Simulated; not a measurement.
# V_O (site 1) in Li2TeO3 (C2/m), charge 0, part 2 of 2

Wanted: the geometry of V_O (site 1) at charge 0 in Li2TeO3 (C2/m), and the states that it brings. We take a cell of 48 host atoms with 1 O taken out.

Plane-wave PAW DFT, PBEsol; relaxation and single points of a defect supercell.

So far: Starting point; Relaxation, PBEsol.

### Step 3. Levels and charges at this geometry

Level of this step: plane-wave PAW DFT, PBEsol; single point of a neutral defect supercell on the structure relaxed with PBEsol.

This run also reports how far each state near the gap is spread.

Contents of q0.point/input.yaml:

```yaml
crystal:
  checkpoint: "../q0.relax_smeared.run"
  host: checkpoint
basis:
  ecutwfc: 420
  xc_grid: 2
hamiltonian:
  xc: pbesol
kpoints:
  mp_grid: { grid: [1, 1, 1] }
scf:
  occupations: { method: fermi_dirac, width: 0.01 }
  max_iter: 60
output:
  forces: true
  eigenvalues: true
  charged_corrections:
    epsilon: [[2.36, 0.0, -0.04], [0.0, 2.1, 0.0], [-0.04, 0.0, 1.6]]
    static_epsilon: [[4.27, 0.0, -0.11], [0.0, 3.21, 0.0], [-0.11, 0.0, 1.8]]
    defect_position: [0.68436, 0.68436, 0.140118]
  eigenstates: { localisation: true }
  populations: true
  band_densities: [{ bands: [v1, v1] }, { bands: [c1, c1] }]
  write_density: true
  write_potential: true
  volumetric_format: npy
checkpoint:
  read: "../q0.relax_smeared.run"
  write: "../q0.point.run"
  compress: false
  write_wavefunctions: false
  write_every: 100000
```

Launch:

```bash
$ dft run input.yaml --threads 4 --pin off --max-ram 7536MiB --backend cpu --events-out ev --progress --plain --runs-dir out
```

Numbers of over 12 decimals in the logs are rounded to 6 here.

Output:

```text
[...]
crystal.checkpoint: the structure is that of <dir>, a `relax` run, at its step 7: its result, under pbesol at a charge of 0 e; 47 atoms read, 0 with a starting moment; crystal.structure_sha256 for this input is
[...]
Crystal: 47 atoms, lattice volume = 1256.072 Å³
Basis set: ecut = 420 eV, 24525 PW (Γ), exchange–correlation on 150×150×180 points (8 copies of the dense FFT grid, shifted against one another)
Bands: 204, of which v1, the nominal top of the filled ones, is band 157 counted from 1 (156 counted from 0)
Symmetry: 1 space group operations
[...]
k-points: 1
[...]
Stability of the state it starts from, as read at its close in the unpolarized treatment: not read negative (Ritz values of 1 − χ₀K, real part plus size of imaginary part, from 1.1 to 1.9, by its mixing steps under no symmetry)
[...]
SCF iter   1: F=—  HF=-71377.342060 eV  |F-HF|=—  |Δ(HF+E_count)|=         —  Δρ=2.28e-6  dr2=5.27e-8  ethr=5.30e-11  ⟨swp⟩=4.0  Hψ=334  notcnv=0
[...]
SCF iter   2: F=-71377.342060 eV  HF=-71377.342060 eV  |F-HF|=6.62e-9  |Δ(HF+E_count)|=   9.82e-9  Δρ=1.42e-6  dr2=2.33e-8  ethr=1.68e-11  ⟨swp⟩=9.0  Hψ=1186  notcnv=0
SCF 1 converged in 2 iterations: F = -71377.342060 eV  dr2 = 2.33e-8
[...]
WARN: The output density's exchange-correlation potential varies sharply where the density is thin. Do not read a vacuum level from v_tot or v_xc, or from such a field of the output density. [...]
SCF converged after 2 iterations
Free energy (F): -71377.342060 eV
[...]
Internal energy: -71377.342060 eV  (E = F + TS)
E sigma→0 (E₀):  -71377.342060 eV
Fermi energy:    2.152715 eV
[...]
--- Forces (eV/Å), atoms counted from 1 ---
  atom   1  Li    -0.00089298     0.00035551     0.00000449
  atom   2  Li    -0.00012591    -0.00019206     0.00017296
  [... 2 atoms left out ...]
  atom   5  Te     0.00131455     0.00042575     0.00152491
  [... 3 atoms left out ...]
  atom   9  O     -0.00042428    -0.00060564     0.00030559
  [... 1 atom left out ...]
  atom  11  O     -0.00046262     0.00164391    -0.00010619
  [... 25 atoms left out ...]
  atom  37  Li     0.00030160    -0.00100204     0.00054871
  atom  38  Li    -0.00005554     0.00073817     0.00104344
  [... 2 atoms left out ...]
  atom  41  Te    -0.00217057    -0.00032135     0.00069397
  [... 2 atoms left out ...]
  atom  44  O      0.00107372     0.00035438     0.00058023
  atom  45  O      0.00062023     0.00076131    -0.00123176
  atom  46  O      0.00106993     0.00103876    -0.00068535
  atom  47  O     -0.00047661    -0.00105450    -0.00111633
  max |Σ_I F_I| component: 6.49e-5 eV/Å
--- Band table (eV) ---
[...]
--- Löwdin populations: 47 sites ---
  site symbol       q [e]
     0     Li      2.2731
     1     Li      2.2731
  [... 2 atoms left out ...]
     4     Te     14.1634
  [... 3 atoms left out ...]
     8      O      6.9890
  [... 1 atom left out ...]
    10      O      6.9890
  [... 25 atoms left out ...]
    36     Li      2.3005
    37     Li      2.3005
  [... 2 atoms left out ...]
    40     Te     15.1053
  [... 2 atoms left out ...]
    43      O      6.9960
    44      O      6.9909
    45      O      6.9960
    46      O      6.9909
  spilling = 0.009033 (of n_electrons = 314.000000)
--- Band densities, each state counted as filled ---
  window                                       electrons  max residual (eV)  cut levels
  bands: [v1, v1]                               2.000000             2.8e-9           0
  bands: [c1, c1]                               2.000000             9.4e-5           0
```

Run time: 2.6 s. Hardware: 4 threads of Intel Xeon 6975P-C (Granite Rapids), shared host; peak memory 1.2 GiB.

States next to the filling edge at the first k-point, on the run's own zero (eigenstates.tsv). The participation number counts the atoms that a state is spread over, of 47; bands count from 0.

```tsv
spin	band	energy (eV)	occupation	participation	largest share on	share
both	151	-1.157	2.00	9.1	O43	0.28
both	152	-1.147	2.00	4.4	O44	0.33
both	153	-1.011	2.00	20.0	O31	0.08
both	154	-0.891	2.00	19.7	O7	0.11
both	155	-0.681	2.00	27.6	O7	0.06
both	156	1.085	2.00	3.3	Te41	0.49
both	157	3.220	0.00	12.5	Te41	0.24
both	158	3.564	0.00	10.9	Te5	0.19
both	159	3.585	0.00	12.4	Te42	0.18
both	160	3.648	0.00	20.9	Te30	0.09
both	161	3.670	0.00	10.8	Te42	0.20
```

Under PBEsol at the zone centre alone, the highest filled state is spread over 3 of 47 atoms, and the lowest empty one, 2.13 eV above it, is spread over 13 of 47 atoms.

Valence electrons by atom (Löwdin), nearest atoms first, with the excess over far atoms of the same element, which can also hold differences between inequivalent host sites (the log counts sites from 0):

```tsv
atom	distance from the centre (Å)	electrons	excess
Te41	1.62	15.105	0.963
Li37	1.97	2.301	0.019
Li38	1.98	2.300	0.019
O44	2.85	6.996	0.022
O46	2.85	6.996	0.022
O9	3.06	6.989	0.015
O11	3.06	6.989	0.015
Te5	3.27	14.163	0.021
```

Smooth density of the highest filled band in the ca plane at fractional y = 0.684, through the centre, with atoms of Li and O within 0.45 Å of it.

Ten steps, logarithmic in the rise over the least value, from '0' (0.00 Å⁻³) to '9' (0.11 Å⁻³), each cell a mean:
```
2221000000000000000000000000000000000
3432000000000000000000000000000000002
3331000000000000000000000000000000012
1112343200000000000000000000000000001
0246776520000000000000000000000000000
3578998742000000000000000000000000001
4689999753100000000000000000000000002
4679998753100000000000000000000000012
3578887643100000000000000000000000001
2456766532100000000000000000000000100
0134554321000000000000000000000001320
0242122210000000000000000000000023210
0121000000000000000000000000000012100
0000000000000000000000000000000000000
0000000000000000000000000000000000000
0000000000000000000000000000000000000
0000000000000000000000000000000000000
0000000000000000000000000000000000000
0000010000000000000000000000000000000
0000110000000000000000000000000000000
0000110000000000000000000000000000000
0000000000000000000000000000000000000
0000000000000000000000000000000000110
0000000000000000000000000000000001310
```
Columns run along c (13.0 Å), rows up along a (10.8 Å). Atoms in or near the plane, at fractional coordinates: Li at (0.07, 0.02), O at (0.14, 0.18), O at (0.91, 0.01), Li at (0.07, 0.52), O at (0.92, 0.51).

Smooth density of the lowest empty band in the ca plane at fractional y = 0.684, through the centre, with atoms of Li and O within 0.45 Å of it.

Ten steps, logarithmic in the rise over the least value, from '0' (-0.01 × 1e-2 Å⁻³) to '9' (4.65 × 1e-2 Å⁻³), each cell a mean:
```
3310023444443221110000111223321023123
3210245666544321110000111122221000123
3212467777654321110000111122221100122
2335789987654321100000011122222100112
2356899997654221100000011122333210011
2356899886542210000000001123344321001
1134566654321000000000000012333321000
0001122111000000000000000000112210000
1233455443211100000000000123555431000
2234566554332110000000011235676522201
2233455554432211000000112345666348612
2254345554433211100000112234553158633
2121134454433221110001112233332023122
2100123444433221110001111222322100012
1100123444433211100000111222222100111
1100123444432211000000111223332110011
0000012333322110000000011223443210000
0001342112111000000000001123454421000
0003786100000000000000000123344321000
0001696100000000000000000000112210000
0003686200000000000000000113444431000
0012442001111100000000001234566522100
2112110122222111000000011234565347411
3211001233332211100000111233443157423
```
Columns run along c (13.0 Å), rows up along a (10.8 Å). Atoms in or near the plane, at fractional coordinates: Li at (0.07, 0.02), O at (0.14, 0.18), O at (0.91, 0.01), Li at (0.07, 0.52), O at (0.92, 0.51).

Electrostatic potential energy in the ca plane at fractional y = 0.684, through the centre, with atoms of Li and O within 0.45 Å of it. With pseudopotentials it is smooth inside the atoms' cores, unlike the true potential.

Values in eV, 13 rows by 16 columns, each cell a mean:
```
  1  -2   4   5   5   5   5   5   5   5   5   5   5   5  -3   1
  5   5   4   4   5   5   5   5   5   5   5   5   5   5   4   4
  5   3   2   3   4   5   5   5   5   5   5   4   3   1   3   5
  5   4   3   3   4   5   5   5   5   5   5   3  -8 -13  -9   4
  4   3   4   4   5   5   5   5   5   5   5   2 -13  -1 -13   3
 -5 -12   2   4   5   5   5   5   5   5   5   3  -3 -10 -17  -6
 -9 -15   2   4   5   5   5   5   5   5   5   4   4   4 -16  -8
  3   3   5   5   5   5   5   5   5   5   5   5   5   5   4   4
  5   5   4   4   5   5   5   5   5   5   5   5   4   4   4   5
  5   2  -5   4   5   5   5   5   5   5   5   4  -2  -9  -2   5
  5  -7 -23   0   5   5   5   5   5   5   5   2 -13  -2 -14   3
  2  -3  -3   5   5   5   5   5   5   5   5   3 -10 -12 -13   2
-10 -20   2   5   5   5   5   5   5   5   5   4   2   0 -22 -10
```
Columns run along c (13.0 Å; values clipped at the 3rd and 97th percentile), rows up along a (10.8 Å). Atoms in or near the plane, at fractional coordinates: Li at (0.07, 0.02), O at (0.14, 0.18), O at (0.91, 0.01), Li at (0.07, 0.52), O at (0.92, 0.51).

### Step 4. Summary of results

| Item | Value |
| --- | --- |
| charge | 0 |
| total moment | none, the run has no spin polarisation |
| energy gained in the first finished relaxation of this state as set up | 0.68 eV, from the randomly displaced start |
| largest displacement from the ideal sites | 0.25 Å |
| atoms nearest to the centre | Te 1.62, Li 1.97, Li 1.98, O 2.85, O 2.85, O 3.06, O 3.06 Å |
| highest filled state at the first k-point | spread over 3 of 47 atoms |
| lowest empty state at the first k-point | 2.13 eV above it, spread over 13 of 47 atoms |

**Reading.** At charge 0 the cell relaxes by 0.68 eV from its start (a figure that depends in part on that start) in its first finished relaxation; after the last one (PBEsol) atoms stand up to 0.25 Å from the ideal sites; at the first k-point the highest filled state is spread over 3 of 47 atoms and the lowest empty one lies 2.13 eV above it. The energy fell by 0.676 eV from the randomly displaced start; against the sites as typed, Te41 ends farthest off, by 0.25 Å, once the mean shift is taken out. Keep in mind: sampling at the zone centre alone can move energies of charged and open-shell states by tenths of an eV or more in cells of this size; PBEsol makes the gap too small and tends to spread out bound carriers; spin–orbit coupling, which can matter with heavy atoms, is left out.

[Logs are printed without paths, hosts, clocks, repeated set-up lines and the standing remarks that a program may print on its own settings, such as how far it seeks lower states.]

[Hosts, paths, dates, database ids (printed as entryN), source tags and the programs' standing remarks are cut or masked in the printed files.]

[A defect's name tells the site on which it was built; relaxed atoms can leave that site.]

[For some hosts the program warned that the k-mesh of the response run may be too coarse for force constants and the static dielectric constant; such warnings are not shown here.]
